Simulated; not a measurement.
# Be_i (9-fold void) in Be3N2 (P6_3/mmc), charge +2, part 2 of 2

Wanted: the geometry of Be_i (9-fold void) at charge +2 in Be3N2 (P6_3/mmc), and the states that it brings. We take a cell of 120 host atoms with 1 Be put in.

Plane-wave PAW DFT, PBEsol and r2SCAN; relaxation and single points of a defect supercell at fixed charge in a uniform background.

So far. Step 3 (Single point on the relaxed structure): Under PBEsol at the first k-point of a 2×2×2 shifted mesh, the highest filled state is spread over 52 of 121 atoms, and the lowest empty one, 3.97 eV above it, is spread over 18 of 121 atoms.

**3. Single point on the relaxed structure (continued)**

Valence density in the ac plane at fractional y = 0.833, through the centre, with atoms of Be and N within 0.45 Å of it. It is the smooth field of the valence electrons, not physical close to the nuclei.

Values in e/Å³, 13 rows by 16 columns, each cell a mean:
```
0.2 0.6 1.9 1.5 0.4 0.1 0.2 0.2 0.2 0.6 1.8 1.4 0.4 0.2 0.2 0.2
0.1 0.2 0.3 0.3 0.3 0.4 0.3 0.2 0.1 0.2 0.2 0.2 0.3 0.4 0.2 0.1
0.1 0.2 0.2 0.2 1.0 2.3 1.4 0.3 0.2 0.3 0.2 0.2 1.0 2.2 1.1 0.2
0.1 0.2 0.2 0.3 1.2 2.8 1.6 0.3 0.2 0.3 0.2 0.3 1.4 2.9 1.5 0.2
0.1 0.1 0.2 0.2 0.3 0.5 0.3 0.1 0.1 0.2 0.3 0.3 0.4 0.6 0.4 0.1
0.1 0.4 1.4 1.2 0.4 0.1 0.2 0.1 0.1 0.5 1.8 1.5 0.4 0.1 0.2 0.2
0.2 0.9 2.9 2.4 0.5 0.2 0.2 0.2 0.2 0.8 2.7 2.2 0.5 0.2 0.2 0.2
0.2 0.4 0.7 0.6 0.2 0.1 0.1 0.2 0.2 0.3 0.5 0.4 0.2 0.1 0.1 0.2
0.9 0.4 0.2 0.2 0.1 0.1 0.2 0.8 1.1 0.4 0.2 0.1 0.1 0.1 0.2 0.7
3.1 1.0 0.2 0.2 0.2 0.1 0.4 2.4 3.1 1.0 0.2 0.2 0.2 0.1 0.4 2.3
1.5 0.5 0.2 0.2 0.1 0.1 0.2 1.0 1.3 0.5 0.2 0.2 0.1 0.1 0.2 1.1
0.2 0.3 0.5 0.4 0.1 0.1 0.1 0.2 0.2 0.3 0.5 0.4 0.2 0.1 0.1 0.2
0.2 0.8 2.6 2.0 0.5 0.2 0.2 0.2 0.2 0.9 2.8 2.1 0.4 0.2 0.2 0.2
```
Columns run along a (9.8 Å), rows up along c (9.7 Å). Atoms in or near the plane, at fractional coordinates: Be at (0.00, 0.08), Be at (0.33, 0.57), Be at (0.33, 0.93), Be at (0.00, 0.42), Be at (0.17, 0.25), Be at (0.17, 0.75), N at (0.17, 0.00), N at (0.17, 0.50), N at (0.00, 0.25), N at (0.34, 0.75), Be at (0.50, 0.08), Be at (0.85, 0.58), Be at (0.83, 0.92), Be at (0.50, 0.43) and more.

**4. Single point on the relaxed structure, r2SCAN**

r2SCAN on the same structure is run to see how far the result rests on the functional, though not on the errors that semilocal functionals share; the sampling changes too, to one point at (¼, ¼, ¼), so differences hold both changes. This run also reports how far each state near the gap is spread.

The sampling is now one point at (¼, ¼, ¼).

The input, qp2.r2scan/input.yaml:

```yaml
crystal:
  checkpoint: "../qp2.relax.run"
  host: checkpoint
total_charge: 2
basis:
  ecutwfc: 500
  xc_grid: 2
hamiltonian:
  xc: r2scan
kpoints:
  mp_grid: { grid: [1, 1, 1], shift: [0.25, 0.25, 0.25] }
scf:
  occupations: { method: fermi_dirac, width: 0.01 }
  max_iter: 80
output:
  forces: true
  eigenvalues: true
  charged_corrections:
    epsilon: [4.54, 4.54, 5.47]
    static_epsilon: [11.71, 11.71, 32.82]
    defect_position: [0.5, 0.833333, 0.835757]
  eigenstates: { localisation: true }
  populations: true
  band_densities: [{ bands: [v1, v1] }, { bands: [c1, c1] }]
  write_density: true
  write_potential: true
  volumetric_format: npy
checkpoint:
  write: "../qp2.r2scan.run"
  compress: false
  write_wavefunctions: false
  write_every: 100000
```

Command:

```
$ dft run input.yaml --threads 4 --pin off --max-ram 7536MiB --backend cpu --events-out ev --progress --plain --runs-dir out
```

The job ended after 46 s (4 threads of Arm Neoverse V1, shared host; peak memory 2.1 GiB).

Under r2SCAN at one point at (¼, ¼, ¼) the largest force component on this structure is 0.24 eV/Å, so it isn't at rest in these settings.

Under r2SCAN at one point at (¼, ¼, ¼), the highest filled state is spread over 53 of 121 atoms, and the lowest empty one, 4.71 eV above it, is spread over 17 of 121 atoms.

Smooth density of the highest filled band in the ac plane at fractional y = 0.833, through the centre, with atoms of Be and N within 0.45 Å of it.

Values in units of 1e-2 Å⁻³, 13 rows by 16 columns, each cell a mean:
```
0.0 0.3 0.6 0.5 0.2 0.0 0.0 0.0 0.0 0.3 0.5 0.7 0.2 0.0 0.0 0.0
0.0 0.0 0.0 0.0 0.0 0.0 0.0 0.0 0.0 0.0 0.0 0.0 0.0 0.0 0.0 0.0
0.0 0.0 0.0 0.0 0.2 0.3 0.2 0.0 0.0 0.0 0.0 0.1 0.6 0.6 0.5 0.1
0.0 0.0 0.0 0.0 0.3 0.5 0.4 0.1 0.0 0.0 0.1 0.2 0.9 1.2 1.0 0.1
0.0 0.0 0.0 0.0 0.0 0.0 0.0 0.0 0.0 0.0 0.0 0.0 0.1 0.0 0.1 0.0
0.0 0.2 0.4 0.1 0.1 0.0 0.0 0.0 0.0 0.3 0.5 0.4 0.2 0.0 0.0 0.0
0.0 0.3 1.1 1.0 0.2 0.0 0.0 0.0 0.0 0.4 1.1 1.2 0.2 0.0 0.0 0.0
0.0 0.0 0.0 0.1 0.1 0.0 0.0 0.0 0.0 0.0 0.0 0.1 0.0 0.0 0.0 0.0
0.2 0.3 0.1 0.0 0.0 0.0 0.2 0.4 0.3 0.4 0.1 0.0 0.0 0.0 0.2 0.4
4.1 2.2 0.4 0.2 0.1 0.0 0.6 4.1 4.1 2.2 0.3 0.2 0.1 0.0 0.6 4.3
0.8 0.8 0.1 0.1 0.0 0.0 0.2 0.6 0.5 0.6 0.1 0.1 0.0 0.0 0.2 0.8
0.0 0.0 0.0 0.0 0.0 0.0 0.0 0.0 0.0 0.1 0.0 0.0 0.0 0.0 0.0 0.0
0.0 0.4 1.1 1.1 0.2 0.0 0.0 0.0 0.0 0.6 1.5 1.3 0.3 0.0 0.0 0.0
```
Columns run along a (9.8 Å), rows up along c (9.7 Å). Atoms in or near the plane, at fractional coordinates: Be at (0.00, 0.08), Be at (0.33, 0.57), Be at (0.33, 0.93), Be at (0.00, 0.42), Be at (0.17, 0.25), Be at (0.17, 0.75), N at (0.17, 0.00), N at (0.17, 0.50), N at (0.00, 0.25), N at (0.34, 0.75), Be at (0.50, 0.08), Be at (0.85, 0.58), Be at (0.83, 0.92), Be at (0.50, 0.43) and more.

From the caveats of place-levels on the PBEsol run of this state at a 2×2×2 shifted mesh, each cut to its opening words:

- charge +2: it parts from the run at its places by a charge that spreads by about 3.2 Å along one vector (1.7 Å or more is wide), by its potential at epsilon [4.54, 4.54, [...]
- charge +2: the far atoms show a dipole or second moment of the defect's charge, for which the correction takes or leaves out 1.346 eV: further moments aren't read, and [...]
- charge +2: its displacements don't fall off away from the defect: farther atoms stand 0.024 Å off the host's places

**5. Summary of results**

```json
{"charge": "+2", "total moment": "none, the run has no spin polarisation", "energy gained in the first finished relaxation of this state as set up": "5.62 eV, from the start as set up", "largest displacement from the places given at the start (PBEsol)": "0.42 Å", "neighbours of Be121 (PBEsol)": "N 1.62, N 1.62, N 1.62, Be 1.97, Be 1.97, Be 1.97 Å", "highest filled state at the first k-point (PBEsol, 2×2×2 shifted mesh)": "spread over 52 of 121 atoms", "lowest empty state at the first k-point (PBEsol, 2×2×2 shifted mesh)": "3.97 eV above it, spread over 18 of 121 atoms", "highest filled state at the first k-point (r2SCAN, one point at (¼, ¼, ¼))": "spread over 53 of 121 atoms", "lowest empty state at the first k-point (r2SCAN, one point at (¼, ¼, ¼))": "4.71 eV above it, spread over 17 of 121 atoms"}
```

**Reading.** At charge +2 the cell relaxes by 5.62 eV from its start (a figure that depends in part on that start) in its first finished relaxation; after the last one (PBEsol) atoms stand up to 0.42 Å from the places given at the start; at the first k-point (PBEsol, 2×2×2 shifted mesh) the highest filled state is spread over 52 of 121 atoms and the lowest empty one lies 3.97 eV above it. place-levels (PBEsol) holds charge +2 at 0 μB, and puts (+2/+1) at 2.92 eV above the valence top, with a gap of 3.25 eV. The energy fell by 5.622 eV from the randomly displaced start; against the sites as typed, Be48 ends farthest off, by 0.42 Å, once the mean shift is taken out. Against a neutral run at the same places, place-levels reads the difference in charge as wide (3.22 Å where it is widest against the cell, wide from 1.68 Å); the carrier so read can be that of either run. Keep in mind (PBEsol results): PBEsol makes the gap too small and tends to spread out bound carriers.

[Logs are printed without paths, hosts, clocks, repeated set-up lines and the standing remarks that a program may print on its own settings, such as how far it seeks lower states.]

[Hosts, paths, dates, database ids (printed as entryN), source tags and the programs' standing remarks are cut or masked in the printed files.]

[A defect's name tells the site on which it was built; relaxed atoms can leave that site.]

[For some hosts the program warned that the k-mesh of the response run may be too coarse for force constants and the static dielectric constant; such warnings are not shown here.]
